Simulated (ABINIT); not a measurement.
# Calcium (Fm-3m): phonons and their coupling to the electrons, part 4 of 5

Aim: phonons of metallic Calcium (Fm-3m) and how strongly they couple to the electrons.

ABINIT 10.8.3; DFT LDA, scalar-relativistic, plane waves, PseudoDojo norm-conserving pseudopotentials.

So far. Step 7 (Dispersion): All branches are real along the path. Step 8 (Sums over the zone): At 300 K the heat capacity has reached 97 % of the Dulong-Petit value. The relaxed cell has a = 5.342 Å (conventional setting).

## Step 10: Electron-phonon sums

The double-delta sum over the Fermi surface is done by tetrahedra, which need no width.

The input, eph.abi:

```
# electron-phonon driver
optdriver 7
eph_task 1
getwfk_filepath "nscfo_WFK"
getddb_filepath "all_DDB"
getdvdb_filepath "all_DVDB"
ddb_ngqpt 4 4 4
eph_intmeth 2
eph_fsewin 0.15
symdynmat 0
dipdip 0
dipquad 0
quadquad 0
ph_ngqpt 12 12 12
ph_nqshift 1
ph_qshift 0.0 0.0 0.0
ph_intmeth 1
ph_smear 3.0 meV
ph_ndivsm 8
ph_nqpath 3
ph_qpath 
    0.0 0.0 0.0
    0.5 0.0 0.5
    0.625 0.25 0.625
prtphdos 0

# basis, mesh and filling
ecut 30.0
ngkpt 16 16 16
nshiftk 1
shiftk 0.0 0.0 0.0
istwfk *1
occopt 7
tsmear 0.01
nband 11
nstep 100
diemac 1000000.0
prtebands 0
prtgsr 0

# cell and atoms
acell 7.137991092 7.137991092 7.137991092
rprim 
    0.0 0.7071067812 0.7071067812
    0.7071067812 0.0 0.7071067812
    0.7071067812 0.7071067812 0.0
ntypat 1
znucl 20
natom 1
typat 1
xred 
    0.0 0.0 0.0
pp_dirpath "./pseudo"
pseudos "Ca.upf"
```

On the command line:

```
$ mrgdv merge all_DVDB dfpt_gammao_POT1 dfpt_qo_DS1_POT1 dfpt_qo_DS1_POT2 dfpt_qo_DS2_POT1 dfpt_qo_DS2_POT2 dfpt_qo_DS3_POT1 dfpt_qo_DS4_POT1 dfpt_qo_DS4_POT2 dfpt_qo_DS4_POT3 dfpt_qo_DS5_POT1 dfpt_qo_DS5_POT3 dfpt_qo_DS6_POT1 dfpt_qo_DS7_POT1 dfpt_qo_DS7_POT2
$ OMP_NUM_THREADS=1 mpirun -n 4 abinit eph.abi > eph.log
```

eph.abo, the main output file:

```text
[banners, grids, parts of the stress and lines that vanish by symmetry left out]
- input  file    -> eph.abi
- output file    -> eph.abo
- root for input  files -> ephi
- root for output files -> epho

 Symmetries : space group Fm -3 m (#225); Bravais cF (face-center cubic)
================================================================================
 Values of the parameters that define the memory need of the present run
     intxc =       0    ionmov =       0      iscf =       7    lmnmax =       6
     lnmax =       6     mgfft =      36  mpssoang =       3    mqgrid =    3001
     natom =       1  nloc_mem =       1    nspden =       1   nspinor =       1
    nsppol =       1      nsym =      48    n1xccc =    2501    ntypat =       1
    occopt =       7   xclevel =       1
-    mband =          11        mffmem =           1         mkmem =          37
       mpw =        2044          nfft =       46656          nkpt =         145
================================================================================
================================================================================

--------------------------------------------------------------------------------
------------- Echo of variables that govern the present computation ------------
--------------------------------------------------------------------------------
-
- outvars: echo of selected default values
-   iomode0 =  0 , fftalg0 =312 , wfoptalg0 =  0
-
- outvars: echo of global parameters not present in the input file
-  max_nthreads =    1
-
 -outvars: echo values of preprocessed input variables --------
            acell      7.1379910920E+00  7.1379910920E+00  7.1379910920E+00 Bohr
              amu      4.00780000E+01
        ddb_ngqpt        4    4    4
           dipdip           0
          dipquad           0
             ecut      3.00000000E+01 Hartree
       eph_fsewin      1.50000000E-01 Hartree
-          fftalg         312
           istwfk        1    0    0    0    0    0    0    0    1    0
                         0    0    0    0    0    0    0    0    0    0
                         0    0    0    0    0    0    0    0    0    0
                         0    0    0    0    0    0    0    0    0    0
                         0    0    0    0    0    0    0    0    0    0
                       outvar_i_n : Printing only first  50 k-points.
              ixc       -1012
              kpt      0.00000000E+00  0.00000000E+00  0.00000000E+00
                       6.25000000E-02  0.00000000E+00  0.00000000E+00
                       1.25000000E-01  0.00000000E+00  0.00000000E+00
                       1.87500000E-01  0.00000000E+00  0.00000000E+00
                       [...]
                       outvar_i_n : Printing only first  50 k-points.
         kptrlatt       16    0    0      0   16    0      0    0   16
          kptrlen      1.14207857E+02
P           mkmem          37
            natom           1
            nband          11
            ngfft          36      36      36
             nkpt         145
            nstep         100
             nsym          48
           ntypat           1
              occ      2.000000  2.000000  2.000000  2.000000  2.000000  0.000000
                       0.000000  0.000000  0.000000  0.000000  0.000000
                       2.000000  2.000000  2.000000  2.000000  2.000000  0.000000
                       0.000000  0.000000  0.000000  0.000000  0.000000
                       [...]
                       prtocc : prtvol=0, do not print more k-points.
           occopt           7
        optdriver           7
       ph_intmeth        1
        ph_ndivsm           8
         ph_ngqpt       12   12   12
        ph_nqpath           3
         ph_smear      1.10247967E-04 Hartree
        prtebands           0
           prtgsr           0
         prtphdos           0
         quadquad           0
            rprim      0.0000000000E+00  7.0710678120E-01  7.0710678120E-01
                       7.0710678120E-01  0.0000000000E+00  7.0710678120E-01
                       7.0710678120E-01  7.0710678120E-01  0.0000000000E+00
          spgroup         225
        symdynmat        0
           symrel      1  0  0   0  1  0   0  0  1      -1  0  0   0 -1  0   0  0 -1
                       0 -1  1   0 -1  0   1 -1  0       0  1 -1   0  1  0  -1  1  0
                      -1  0  0  -1  0  1  -1  1  0       1  0  0   1  0 -1   1 -1  0
                       0  1 -1   1  0 -1   0  0 -1       0 -1  1  -1  0  1   0  0  1
                       [...]
            typat      1
              wtk        0.00024    0.00195    0.00195    0.00195    0.00195    0.00195
                         0.00195    0.00195    0.00098    0.00146    0.00586    0.00586
                         0.00586    0.00586    0.00586    0.00586    0.00586    0.00586
                         0.00586    0.00586    0.00586    0.00586    0.00586    0.00293
                       [...]
                       outvars : Printing only first  50 k-points.
            znucl       20.00000

================================================================================

 chkinp: Checking input parameters for consistency.

================================================================================
== DATASET  1 ==================================================================
-   mpi_nproc: 4, omp_nthreads: 1 (-1 if OMP is not activated)

--- !DatasetInfo
iteration_state: {dtset: 1, }
dimensions: {natom: 1, nkpt: 145, mband: 11, nsppol: 1, nspinor: 1, nspden: 1, mpw: 2044, }
cutoff_energies: {ecut:  30.0, pawecutdg:  -1.0, }
electrons: {nelect:   1.00000000E+01, charge:   0.00000000E+00, occopt:   7.00000000E+00, tsmear:   1.00000000E-02, }
meta: {optdriver: 7, eph_task: 1, }
...

 mkfilename: getwfk from: nscfo_WFK

 mkfilename: getddb from: all_DDB

 mkfilename: getdvdb from: all_DVDB

- Reading GS states from WFK file: nscfo_WFK
- Reading DDB from file: all_DDB
- Reading DVDB from file: all_DVDB

  ==== Info on the Cryst% object ====
 Real(R)+Recip(G) space primitive vectors, cartesian coordinates (Bohr,Bohr^-1):
 R(1)=  0.0000000  5.0473219  5.0473219  G(1)= -0.0990624  0.0990624  0.0990624
 R(2)=  5.0473219  0.0000000  5.0473219  G(2)=  0.0990624 -0.0990624  0.0990624
 R(3)=  5.0473219  5.0473219  0.0000000  G(3)=  0.0990624  0.0990624 -0.0990624
 Unit cell volume ucvol=  2.5716568E+02 bohr^3
 Angles (23,13,12)=  6.00000000E+01  6.00000000E+01  6.00000000E+01 degrees
 Time-reversal symmetry is present
 Reduced atomic positions [iatom, xred, symbol]:
    1)    0.0000000  0.0000000  0.0000000  Ca

 DDB file with 8 blocks has been read.
- Cannot find dielectric tensor and Born effective charges in DDB file: all_DDB
 Values initialized with zeros.
- Cannot find quadrupole tensor in DDB file: all_DDB
 Values initialized with zeros.
       Homogeneous q point set in the B.Z.
 Grid q points  :       64
  1)   0.00000000E+00  0.00000000E+00  0.00000000E+00
  2)   2.50000000E-01  0.00000000E+00  0.00000000E+00
  3)   5.00000000E-01  0.00000000E+00  0.00000000E+00
  4)  -2.50000000E-01  0.00000000E+00  0.00000000E+00
  5)   0.00000000E+00  2.50000000E-01  0.00000000E+00
  6)   2.50000000E-01  2.50000000E-01  0.00000000E+00
  7)   5.00000000E-01  2.50000000E-01  0.00000000E+00
  8)  -2.50000000E-01  2.50000000E-01  0.00000000E+00
  9)   0.00000000E+00  5.00000000E-01  0.00000000E+00
 10)   2.50000000E-01  5.00000000E-01  0.00000000E+00
 11)   5.00000000E-01  5.00000000E-01  0.00000000E+00
 12)  -2.50000000E-01  5.00000000E-01  0.00000000E+00
 13)   0.00000000E+00 -2.50000000E-01  0.00000000E+00
 14)   2.50000000E-01 -2.50000000E-01  0.00000000E+00
[...]
58)   2.50000000E-01  5.00000000E-01 -2.50000000E-01
 59)   5.00000000E-01  5.00000000E-01 -2.50000000E-01
 60)  -2.50000000E-01  5.00000000E-01 -2.50000000E-01
 61)   0.00000000E+00 -2.50000000E-01 -2.50000000E-01
 62)   2.50000000E-01 -2.50000000E-01 -2.50000000E-01
 63)   5.00000000E-01 -2.50000000E-01 -2.50000000E-01
 64)  -2.50000000E-01 -2.50000000E-01 -2.50000000E-01

 The interatomic forces have been obtained

--- Pseudopotential description ------------------------------------------------
- pspini: atom type   1  psp file is ./pseudo/Ca.upf

   1.25142451E+02                                ecore*ucvol(ha*bohr**3)
--------------------------------------------------------------------------------

 Linear tetrahedron method.
 Mesh step:  10.0 (meV) with npts: 5713
 From emin: -40.9 to emax:  16.2 (eV)
 Number of k-points in the IBZ: 145
 Fermi level:   4.24388126E+00 (eV)
 Total electron DOS at Fermi level in states/eV:   1.07286026E+00
 Total number of electrons at eF:   10.0

- Writing electron DOS to file: epho_EDOS

 ==== Fermi surface info ====
 FS integration done with tetrahedron method
 Total number of k-points in the full mesh: 4096
 For spin: 1
    Number of BZ k-points close to the Fermi surface: 4096 [100.0 %]
    Maximum number of bands crossing the Fermi level: 6
    min band: 5
    Max band: 10

 q-point =    0.000000E+00    0.000000E+00    0.000000E+00
 Mode number    Frequency (Ha)  Linewidth (Ha)  Lambda(q,n)
    1        0.000000E+00    0.000000E+00    0.000000E+00
    2        0.000000E+00    0.000000E+00    0.000000E+00
    3        0.000000E+00    0.000000E+00    0.000000E+00

 q-point =    2.500000E-01    0.000000E+00    0.000000E+00
 Mode number    Frequency (Ha)  Linewidth (Ha)  Lambda(q,n)
    1        2.487828E-04    2.429087E-08    4.279161E-03
    2        2.487828E-04    2.429009E-08    4.279024E-03
    3        5.540998E-04    4.675439E-06    1.660362E-01

 q-point =    5.000000E-01    0.000000E+00    0.000000E+00
 Mode number    Frequency (Ha)  Linewidth (Ha)  Lambda(q,n)
    1        3.617795E-04   -6.483401E-10   -5.400964E-05
    2        3.617795E-04   -6.483498E-10   -5.401045E-05
    3        7.447672E-04    1.014987E-07    1.995150E-03

 q-point =    2.500000E-01    2.500000E-01    0.000000E+00
 Mode number    Frequency (Ha)  Linewidth (Ha)  Lambda(q,n)
    1        4.275361E-04    2.538398E-07    1.514156E-02
    2        4.275361E-04    2.538398E-07    1.514156E-02
    3        5.333664E-04    5.932011E-06    2.273563E-01

 q-point =    5.000000E-01    2.500000E-01    0.000000E+00
 Mode number    Frequency (Ha)  Linewidth (Ha)  Lambda(q,n)
    1        4.992039E-04    7.518467E-07    3.289499E-02
    2        5.580549E-04    2.807478E-07    9.829214E-03
[...]
q-point =   -2.500000E-01    2.500000E-01    0.000000E+00
 Mode number    Frequency (Ha)  Linewidth (Ha)  Lambda(q,n)
[...]
3        6.566708E-04    4.109739E-05    1.039143E+00

 q-point =    5.000000E-01    5.000000E-01    0.000000E+00
 Mode number    Frequency (Ha)  Linewidth (Ha)  Lambda(q,n)
    1        6.103000E-04    8.736910E-07    2.557569E-02
    2        6.103000E-04    8.736907E-07    2.557568E-02
    3        8.147908E-04    3.340775E-06    5.486701E-02

 q-point =   -2.500000E-01    5.000000E-01    2.500000E-01
 Mode number    Frequency (Ha)  Linewidth (Ha)  Lambda(q,n)
    1        5.146910E-04    6.661547E-07    2.741815E-02
    2        7.198045E-04    1.025009E-07    2.157024E-03
    3        7.198045E-04    1.025025E-07    2.157058E-03

 lambda=   0.4019

== END DATASET(S) ==============================================================
================================================================================

 -outvars: echo values of variables after computation
            acell      7.1379910920E+00  7.1379910920E+00  7.1379910920E+00 Bohr
           etotal      0.0000000000E+00
            fcart      0.0000000000E+00  0.0000000000E+00  0.0000000000E+00
           strten      0.0000000000E+00  0.0000000000E+00  0.0000000000E+00
================================================================================
```

Wall time 38 s (4 MPI ranks of Arm Neoverse V1, shared host); 2.5 min of CPU time.

This step gave:

```
electron-phonon coupling constant                   : 0.4019
density of states at the Fermi level                : 1.073 states/eV/cell
logarithmic mean frequency weighted by the coupling : 178.3 K
```

Couplings of single modes at the solved wavevectors; frequencies and widths converted from Hartree. Mode couplings:

| q (fractions) | mode | frequency (cm⁻¹) | lambda | linewidth (GHz) |
| --- | --- | --- | --- | --- |
| 0.25 0 0 | 1 | 54.6 | 0.0043 | 0.16 |
| 0.25 0 0 | 2 | 54.6 | 0.0043 | 0.16 |
| 0.25 0 0 | 3 | 121.6 | 0.166 | 30.76 |
| 0.5 0 0 | 1 | 79.4 | -1.00e-4 | 0 |
| 0.5 0 0 | 2 | 79.4 | -1.00e-4 | 0 |
| 0.5 0 0 | 3 | 163.5 | 0.002 | 0.67 |
| 0.25 0.25 0 | 1 | 93.8 | 0.0151 | 1.67 |
| 0.25 0.25 0 | 2 | 93.8 | 0.0151 | 1.67 |
| 0.25 0.25 0 | 3 | 117.1 | 0.2274 | 39.03 |
| 0.5 0.25 0 | 1 | 109.6 | 0.0329 | 4.95 |
| 0.5 0.25 0 | 2 | 122.5 | 0.0098 | 1.85 |
| 0.5 0.25 0 | 3 | 163 | 0.1394 | 46.41 |
| -0.25 0.25 0 | 1 | 76.4 | 0.442 | 32.29 |
| -0.25 0.25 0 | 2 | 129.2 | 0.01 | 2.09 |
| -0.25 0.25 0 | 3 | 144.1 | 1.039 | 270.4 |
| 0.5 0.5 0 | 1 | 133.9 | 0.0256 | 5.75 |
| 0.5 0.5 0 | 2 | 133.9 | 0.0256 | 5.75 |
| 0.5 0.5 0 | 3 | 178.8 | 0.0549 | 21.98 |
| -0.25 0.5 0.25 | 1 | 113 | 0.0274 | 4.38 |
| -0.25 0.5 0.25 | 2 | 158 | 0.0022 | 0.67 |
| -0.25 0.5 0.25 | 3 | 158 | 0.0022 | 0.67 |

ω_log is not in the output file: it is worked out here from the mode couplings with the weights of the stars. The run also writes an interpolated α²F; it is smeared by 3 meV, which distorts soft spectra, and is not used here.

λ sums to 0.40 on the q mesh, where the acoustic modes at Γ count as zero; the strongest single coupling, 1.0, is that of mode 3 at q = (-0.25 0.25 0) (the Gaussian sums give totals of 0.15 and 0.17), a spike that the Gaussian sums don't show.

(Part 4 of 5 ends here.)

[Host names and launcher messages were left out of these logs when they were recorded.]

[Logs are printed without paths, hosts, clocks, repeated set-up lines and the standing remarks that a program may print on its own settings, such as how far it seeks lower states.]

[Hosts, paths, dates, database ids (printed as entryN), source tags and the programs' standing remarks are cut or masked in the printed files.]
